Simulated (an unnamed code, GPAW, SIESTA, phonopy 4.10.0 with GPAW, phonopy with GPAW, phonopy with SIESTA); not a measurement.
# SiC (Moissanite 3C): zone-centre modes from displaced atoms

Is this structure of SiC (Moissanite 3C) stable at the zone centre, and do the programs agree?

Main program and level: GPAW 26.7.0; DFT LDA, scalar-relativistic, plane waves, GPAW PAW setups (first level).

### Step 1. Set-up

It takes space group F-43m (No. 216, cubic). The conventional cell has a = 4.358 Å, b = 4.358 Å, c = 4.358 Å, α = 90.00°, β = 90.00°, γ = 90.00°. Si has 4 C at 1.89 Å nearest. Nearest to C lie 4 Si at 1.89 Å. Farther neighbours are not listed.

As a file:

```cif
data_structure
_symmetry_space_group_name_H-M 'F-43m'
_symmetry_Int_Tables_number 216
_cell_length_a 4.3580
_cell_length_b 4.3580
_cell_length_c 4.3580
_cell_angle_alpha 90.000
_cell_angle_beta 90.000
_cell_angle_gamma 90.000
_cell_volume 82.77
loop_
_atom_site_label
_atom_site_type_symbol
_atom_site_symmetry_multiplicity
_atom_site_Wyckoff_symbol
_atom_site_fract_x
_atom_site_fract_y
_atom_site_fract_z
_atom_site_occupancy
Si1 Si 4 a 0.00000 0.00000 0.00000 1
C1 C 4 d 0.25000 0.25000 0.75000 1
```

### Step 2. A probe with smearing

A cheap run with smearing and empty bands tells whether the crystal has a gap, which sets the smearing width and the k meshes later on.

This step: DFT LDA, scalar-relativistic, plane waves, PAW (unnamed code).

input.yaml reads:

```yaml
crystal:
  lattice:
    - [0.0, 2.179, 2.179]
    - [2.179, 0.0, 2.179]
    - [2.179, 2.179, 0.0]
  atoms:
    - { symbol: Si, position: [0.0, 0.0, 0.0] }
    - { symbol: C, position: [0.25, 0.25, 0.25] }
kpoints:
  mp_grid: { grid: [8, 8, 8] }
hamiltonian:
  xc: lda
scf:
  occupations: { method: gaussian, width: 0.1 }
output:
  forces: true
  stress: true
  eigenvalues: true
```

Command:

```console
$ dft run input.yaml --threads 4 --pin off --max-ram 9216MiB --backend cpu --events-out ev --progress --plain --runs-dir out
```

Numbers of over 12 decimals in the logs are rounded to 6 here.

The log of the run:

```text
Engine: dft, x86_64-unknown-linux-gnu
Pseudopotentials: kind: paw
Pseudopotential: Si, paw, valence charge 4, recommended cutoff 420 eV (normal), Si.paw
Pseudopotential: C, paw, valence charge 4, recommended cutoff 420 eV (normal), C.paw
Functional definition: SPW92
  exchange = slater_x
  correlation = pw_c
Crystal: 2 atoms, lattice volume = 20.692 Å³
Basis set: ecut = 420 eV, 411 PW (Γ)
Bands: 8, of which v1, the nominal top of the filled ones, is band 4 counted from 1 (3 counted from 0)
Symmetry: 24 space group operations
Space group: F-43m (ITA 216), of the structure as read, at distance tolerance 2.7e-5 Å
k-points: 29 of 512 (time reversal used)
Non-local potential: Si, projectors of the file, l = 0: 2, l = 1: 2, l = 2: 2
Non-local potential: C, projectors of the file, l = 0: 2, l = 1: 2, l = 2: 1
PAW form: soft (Blöchl's): semilocal exchange-correlation on the pseudo side does not see the compensation charge
[...]
E_ewald      = -284.783780
  E_core_change = 0.147163  (= ΣΔE_core)
  E_smearing   = -0.000000  (= −TS)
  E_closure    = 0.000000  (closes the sum)
  Σ components = -852.193636   (vs F -852.193636, Δ=0.00e0)
--- Forces (eV/Å), atoms counted from 1 ---
  atom   1  Si     0.00000000    -0.00000000    -0.00000000
  atom   2  C     -0.00000000     0.00000000     0.00000000
  max |Σ_I F_I| component: 1.11e-16 eV/Å
--- Stress (GPa, compression-positive) ---
       -4.426917       0.000000      -0.000000
        0.000000      -4.426917       0.000000
       -0.000000       0.000000      -4.426917
  P = ⅓ Tr σ = -4.4269 GPa (-44.269 kbar)
--- Band table (eV; the first three rows and the last of 29) ---
  k-point 0: bands = ["-6.0742", "9.2450", "9.2450", "9.2450", "15.5117", "16.4434", "16.4434", "16.4434"]
  k-point 1: bands = ["-5.7685", "7.7748", "9.0432", "9.0432", "15.6891", "16.7930", "16.7930", "16.9950"]
  k-point 2: bands = ["-4.8730", "4.9736", "8.6367", "8.6367", "15.1792", "17.0484", "17.0484", "18.4876"]
  k-point 28: bands = ["-0.7285", "2.2095", "4.2273", "4.5363", "14.3832", "18.5740", "18.6079", "18.8651"]
[key lines of the parts left out:]
SCF converged after 6 iterations
Free energy (F): -852.193636 eV
Fermi energy:    9.903087 eV
```

It took 2.4 s on 4 threads of AMD EPYC 7R43, shared host; peak memory 0.32 GiB.

Numbers from this step:

```
pressure          : -4.427 GPa
gap on the k-mesh : 1.316 eV
volume per atom   : 10.35 Å³
```

A gap of 1.3 eV opens on this mesh, so the crystal is taken as an insulator; the start stands at -4.4 GPa.

### Step 3. The level's own cell, GPAW LDA

A level has its own equilibrium cell, which is sought here; levels that aren't relaxed below take the first one's cell. Plane waves don't move with the atoms and converge with the cutoff; the PAW setups add fixed atomic parts.

This step: DFT LDA, scalar-relativistic, plane waves, GPAW PAW setups (GPAW 26.7.0).

relax.py reads:

```python
import os
import numpy as np
from ase.io import read, write
from gpaw import GPAW, PW, FermiDirac
from ase.constraints import FixSymmetry
from ase.optimize import BFGS
from ase.filters import FrechetCellFilter

def calculator(label):
    return GPAW(mode=PW(850), xc='LDA', kpts={'size': (10, 10, 10), 'gamma': True}, occupations=FermiDirac(0.01),
                convergence={'forces': 1e-4, 'density': 1e-7}, maxiter=200, txt=label + '.txt')

atoms = read('POSCAR')
atoms.set_constraint(FixSymmetry(atoms, symprec=1e-3))
atoms.calc = calculator('relax')
opt = BFGS(FrechetCellFilter(atoms), trajectory='relax.traj')
if not opt.run(fmax=0.002, steps=80):
    raise RuntimeError('relaxation not converged')
print('cell', atoms.cell.cellpar().round(4), 'volume per atom', round(atoms.get_volume() / len(atoms), 4))
```

POSCAR reads:

```
Si C 
 1.0000000000000000
     0.0000000000000000    2.1789999999999998    2.1789999999999998
     2.1789999999999998    0.0000000000000000    2.1789999999999998
     2.1789999999999998    2.1789999999999998    0.0000000000000000
 Si  C  
   1   1
Direct
  0.0000000000000000  0.0000000000000000 -0.0000000000000000
  0.2500000000000000  0.2500000000000000  0.2500000000000000
```

Command:

```console
$ mpirun -n 4 gpaw python relax.py
```

The log of the run:

```text
[clock times left out]
Step          Energy          fmax
BFGS:    0      -16.602856        0.214412
BFGS:    1      -16.604370        0.148566
BFGS:    2      -16.605528        0.002139
BFGS:    3      -16.605535        0.000020
cell [ 3.0664  3.0664  3.0664 60.     60.     60.    ] volume per atom 10.1938
cell [ 3.0664  3.0664  3.0664 60.     60.     60.    ] volume per atom 10.1938
cell [ 3.0664  3.0664  3.0664 60.     60.     60.    ] volume per atom 10.1938
cell [ 3.0664  3.0664  3.0664 60.     60.     60.    ] volume per atom 10.1938
```

Relaxation path:

```tsv
step	energy less that of the first step (eV)	volume (Å³)
1	0.0000	20.69
2	-0.0015	20.60
3	-0.0027	20.38
4	-0.0027	20.39
```

```tsv
conventional cell, symmetrised	before	after	change
a (Å)	4.358	4.337	-0.5 %
b (Å)	4.358	4.337	-0.5 %
c (Å)	4.358	4.337	-0.5 %
volume (Å³/atom)	10.35	10.19	-1.5 %
```

The relaxed structure:

```cif
data_structure
_symmetry_space_group_name_H-M 'P 1'
_symmetry_Int_Tables_number 1
_cell_length_a 3.0664
_cell_length_b 3.0664
_cell_length_c 3.0664
_cell_angle_alpha 60.000
_cell_angle_beta 60.000
_cell_angle_gamma 60.000
_cell_volume 20.39
loop_
_atom_site_label
_atom_site_type_symbol
_atom_site_fract_x
_atom_site_fract_y
_atom_site_fract_z
_atom_site_occupancy
Si1 Si 0.00000 0.00000 0.00000 1
C2 C 0.25000 0.25000 0.25000 1
```

Worked out from the results:

- volume per atom: 10.19 Å³

The cutoff is raised for this step, since the stress converges more slowly than the forces and a low one would shrink the cell.

### Step 4. Displaced cells, GPAW LDA (own cell)

At the zone centre all cells move alike, so single atoms of the unit cell are moved, by 0.02 Å along the few directions that symmetry leaves unlike.

forces.py reads:

```python
import os
import numpy as np
from ase.io import read, write
from gpaw import GPAW, PW, FermiDirac
from glob import glob
from ase.parallel import parprint, world

def calculator(label):
    return GPAW(mode=PW(600), xc='LDA', kpts={'size': (10, 10, 10), 'gamma': True}, occupations=FermiDirac(0.01),
                convergence={'forces': 1e-4, 'density': 1e-7}, maxiter=200, txt=label + '.txt')

forces = []
for name in sorted(glob('POSCAR-*')):
    atoms = read(name, format='vasp')
    atoms.calc = calculator(name.replace('POSCAR', 'disp'))
    forces.append(atoms.get_forces())
    parprint(name, 'energy', round(atoms.get_potential_energy(), 6), 'eV  largest force', round(float(abs(forces[-1]).max()), 5), 'eV/A', flush=True)
if world.rank == 0:
    np.save('forces.npy', np.array(forces))
```

POSCAR reads:

```
Si C 
 1.0000000000000000
     0.0000000000000000    2.1682665999999959    2.1682665999999973
     2.1682665999999999    0.0000000000000000    2.1682665999999986
     2.1682665999999999    2.1682665999999968    0.0000000000000000
 Si  C  
   1   1
Direct
  0.0000000000000000  0.0000000000000000  0.0000000000000000
  0.2500000000000000  0.2500000000000001  0.2499999999999999
```

displace.py reads:

```python
import phonopy
from phonopy.interface.calculator import read_crystal_structure, write_supercells_with_displacements

cell, info = read_crystal_structure('POSCAR', interface_mode='vasp')
ph = phonopy.Phonopy(cell, supercell_matrix=[1, 1, 1], primitive_matrix='P')
ph.generate_displacements(distance=0.02)
write_supercells_with_displacements('vasp', ph.supercell, ph.supercells_with_displacements)
ph.save('phonopy_disp.yaml')
print(len(ph.supercells_with_displacements), 'displaced supercells of', len(ph.supercell), 'atoms')
```

Command:

```console
$ python displace.py
$ mpirun -n 4 gpaw python forces.py
```

The log of the run:

```text
POSCAR-001 energy -16.58955 eV  largest force 0.27911 eV/A
POSCAR-002 energy -16.58955 eV  largest force 0.27911 eV/A
```

Numbers from this step:

```yaml
net_force_left_over_by_displaced_cell: 0, 0 eV/Å
```

The largest force component is 0.28 eV/Å. The forces are taken at 600 eV, well under the cutoff of the relaxation, so they carry a larger basis error.

### Step 5. Force constants by phonopy, GPAW LDA (own cell)

Forces over shifts give the constants, symmetry fills in the rest, and the drift of the forces is removed so that the acoustic modes vanish at Γ.

phonons.py reads:

```python
import numpy as np
import phonopy

ph = phonopy.load('phonopy_disp.yaml', produce_fc=False, is_nac=False)
f = np.load('forces.npy')
ph.forces = f - f.mean(axis=1, keepdims=True)
ph.produce_force_constants()
ph.symmetrize_force_constants()
ph.run_qpoints([[0, 0, 0]])
print('THz', np.round(ph.qpoints.frequencies[0], 3))
ph.set_irreps([0, 0, 0], degeneracy_tolerance=0.05)
ph.show_irreps()
```

Command:

```console
$ python phonons.py
```

The log of the run:

```text
THz [-0.     0.     0.    23.945 23.945 23.945]

-------------------------------
  Irreducible representations
-------------------------------
q-point: [0. 0. 0.]
Point group: -43m
Point group at q-point: -43m

Original rotation matrices:

     1         2         3         4         5         6
 --------  --------  --------  --------  --------  --------
  1  0  0   0  1  0   0  0  1  -1 -1 -1  -1 -1 -1   1  0  0
  0  1  0   0  0  1  -1 -1 -1   1  0  0   0  0  1  -1 -1 -1
  0  0  1  -1 -1 -1   1  0  0   0  1  0   0  1  0   0  0  1

     7         8         9        10        11        12
 --------  --------  --------  --------  --------  --------
  0  1  0   0  0  1  -1 -1 -1   1  0  0   0  1  0   0  0  1
  1  0  0   0  1  0   1  0  0   0  1  0   0  0  1  -1 -1 -1
 -1 -1 -1   1  0  0   0  0  1  -1 -1 -1   1  0  0   0  1  0

    13        14        15        16        17        18
 --------  --------  --------  --------  --------  --------
  1  0  0   0  1  0   0  0  1  -1 -1 -1   0  1  0   0  0  1
 -1 -1 -1   1  0  0   0  1  0   0  0  1  -1 -1 -1   1  0  0
  0  1  0   0  0  1  -1 -1 -1   1  0  0   0  0  1  -1 -1 -1

    19        20        21        22        23        24
 --------  --------  --------  --------  --------  --------
 -1 -1 -1   1  0  0   0  0  1  -1 -1 -1   1  0  0   0  1  0
  0  1  0   0  0  1   1  0  0   0  1  0   0  0  1  -1 -1 -1
  1  0  0   0  1  0   0  1  0   0  0  1  -1 -1 -1   1  0  0

Transformation matrix:

 0.000  0.500  0.500
-0.500 -0.500  0.000
 0.500  0.000  0.500

Rotation matrices after transformation matrix:

     E        S4        C2        S4        C2        sgd
 --------  --------  --------  --------  --------  --------
  1  0  0   0  1  0  -1  0  0   0 -1  0   1  0  0   0  1  0
  0  1  0  -1  0  0   0 -1  0   1  0  0   0 -1  0   1  0  0
  0  0  1   0  0 -1   0  0  1   0  0 -1   0  0 -1   0  0  1

    C2        sgd       C3        sgd       C3        S4
 --------  --------  --------  --------  --------  --------
 -1  0  0   0 -1  0   0  0  1   0  0 -1   0  0  1   0  0 -1
  0  1  0  -1  0  0   1  0  0   0  1  0  -1  0  0   0 -1  0
  0  0 -1   0  0  1   0  1  0  -1  0  0   0 -1  0   1  0  0

    C3        sgd       C3        S4        C3        S4
 --------  --------  --------  --------  --------  --------
  0  0 -1   0  0  1   0  0 -1   0  0  1   0  1  0  -1  0  0
  1  0  0   0  1  0  -1  0  0   0 -1  0   0  0  1   0  0 -1
  0 -1  0   1  0  0   0  1  0  -1  0  0   1  0  0   0  1  0

    C3        sgd       C3        sgd       C3        S4
 --------  --------  --------  --------  --------  --------
  0 -1  0   1  0  0   0 -1  0   1  0  0   0  1  0  -1  0  0
  0  0  1   0  0 -1   0  0 -1   0  0  1   0  0 -1   0  0  1
 -1  0  0   0 -1  0   1  0  0   0  1  0  -1  0  0   0 -1  0

Character table:

  1 (  -0.000): T2
    ( 3,   0.0) ( 1, 180.0) ( 1, 180.0) ( 1, 180.0) ( 1, 180.0) ( 1,   0.0)
    ( 1, 180.0) ( 1,   0.0) ( 0,   0.0) ( 1,   0.0) ( 0,   0.0) ( 1, 180.0)
    ( 0,   0.0) ( 1,   0.0) ( 0,   0.0) ( 1, 180.0) ( 0,   0.0) ( 1, 180.0)
    ( 0,   0.0) ( 1,   0.0) ( 0,   0.0) ( 1,   0.0) ( 0,   0.0) ( 1, 180.0)

  4 (  23.945): T2
    ( 3,   0.0) ( 1, 180.0) ( 1, 180.0) ( 1, 180.0) ( 1, 180.0) ( 1,   0.0)
    ( 1, 180.0) ( 1,   0.0) ( 0,   0.0) ( 1,   0.0) ( 0,   0.0) ( 1, 180.0)
    ( 0,   0.0) ( 1,   0.0) ( 0,   0.0) ( 1, 180.0) ( 0,   0.0) ( 1, 180.0)
    ( 0,   0.0) ( 1,   0.0) ( 0,   0.0) ( 1,   0.0) ( 0,   0.0) ( 1, 180.0)
```

Worked out from the results:

- highest optical zone-centre mode (no LO-TO term): 798.7 cm⁻¹
- lowest optical zone-centre mode: 798.7 cm⁻¹

No LO-TO term; unit eigenvectors of the mass-weighted matrix. Modes at Γ, with each element's share of the kinetic energy:

```tsv
mode	frequency (cm⁻¹)	symmetry	Si %	C %
1	0.0	T2	70	30
2	0.0	T2	70	30
3	0.0	T2	70	30
4	798.7	T2	30	70
5	798.7	T2	30	70
6	798.7	T2	30	70
```

Displacements in mode 4 (798.7 cm⁻¹), the largest set to 1:
```
Si1  0.00 -0.43 -0.39
C2   0.00  1.00  0.90
```

The lowest optical mode at Γ lies at 799 cm⁻¹.

### Step 6. The level's own cell, SIESTA LDA DZP

A level has its own equilibrium cell, which is sought here; levels that aren't relaxed below take the first one's cell. Strictly confined atomic orbitals (DZP) keep the basis small; forces then carry an error of the basis and a ripple from the real-space grid.

This step: DFT LDA, numerical atomic orbitals (DZP), PseudoDojo norm-conserving pseudopotentials converted to PSML (SIESTA 5.4.2).

relax.py reads:

```python
import os
import numpy as np
from ase.io import read, write
from ase.units import Rydberg
from ase.calculators.siesta import Siesta
from ase.calculators.siesta.parameters import Species
from ase.constraints import FixSymmetry
from ase.optimize import BFGS
from ase.filters import FrechetCellFilter

def calculator(label):
    return Siesta(label='siesta', directory=label, command='mpirun -n 4 siesta < PREFIX.fdf > PREFIX.out', xc='PW92', basis_set='DZP',
                  energy_shift=0.005 * Rydberg, mesh_cutoff=800 * Rydberg, spin='non-polarized', pseudo_path=os.path.abspath('pseudo'), symlink_pseudos=True,
                  species=[Species(symbol=e, basis_set='DZP', pseudopotential=e + '.psml') for e in ['Si', 'C']],
                  fdf_arguments={'kgrid.MonkhorstPack': ['10 0 0 0.0', '0 10 0 0.0', '0 0 10 0.0'], 'SCF.DM.Tolerance': 1e-6, 'MaxSCFIterations': 200, 'SCF.MustConverge': True,
                                 'ElectronicTemperature': '0.01 eV', 'SCF.Mixer.Weight': 0.2, 'SCF.Mixer.History': 8, 'Diag.ParallelOverK': True,
                                 'Grid.CellSampling': ['0.5 0.5 0.0', '0.5 0.0 0.5', '0.0 0.5 0.5']})

atoms = read('POSCAR')
atoms.set_constraint(FixSymmetry(atoms, symprec=1e-3))
atoms.calc = calculator('relax')
opt = BFGS(FrechetCellFilter(atoms), trajectory='relax.traj')
if not opt.run(fmax=0.002, steps=80):
    raise RuntimeError('relaxation not converged')
print('cell', atoms.cell.cellpar().round(4), 'volume per atom', round(atoms.get_volume() / len(atoms), 4))
```

POSCAR is that of step 4.

Command:

```console
$ python relax.py
```

The log of the run:

```text
[clock times left out]
Step          Energy          fmax
BFGS:    0     -280.400365        0.076578
BFGS:    1     -280.400577        0.052766
BFGS:    2     -280.400765        0.000418
cell [ 3.0718  3.0718  3.0718 60.     60.     60.    ] volume per atom 10.2478
```

Step by step:

```tsv
step	energy less that of the first step (eV)	volume (Å³)
1	0.0000	20.39
2	-0.0002	20.42
3	-0.0004	20.50
```

```tsv
conventional cell, symmetrised	before	after	change
a (Å)	4.337	4.344	+0.2 %
b (Å)	4.337	4.344	+0.2 %
c (Å)	4.337	4.344	+0.2 %
volume (Å³/atom)	10.19	10.25	+0.5 %
```

Final coordinates:

```
Si C
1.0
     0.00000    2.17208    2.17208
     2.17208    0.00000    2.17208
     2.17208    2.17208    0.00000
Si C
1 1
Direct
  0.00000 0.00000 0.00000
  0.25000 0.25000 0.25000
```

Worked out from the results:

| Property | Result |
| --- | --- |
| volume per atom | 10.25 Å³ |

Its volume is 0.5 % above that of the first level.

[end of part 1 of 2]

[Host names and launcher messages were left out of these logs when they were recorded.]

[Logs are printed without paths, hosts, clocks, repeated set-up lines and the standing remarks that a program may print on its own settings, such as how far it seeks lower states.]

[Hosts, paths, dates, database ids (printed as entryN), source tags and the programs' standing remarks are cut or masked in the printed files.]
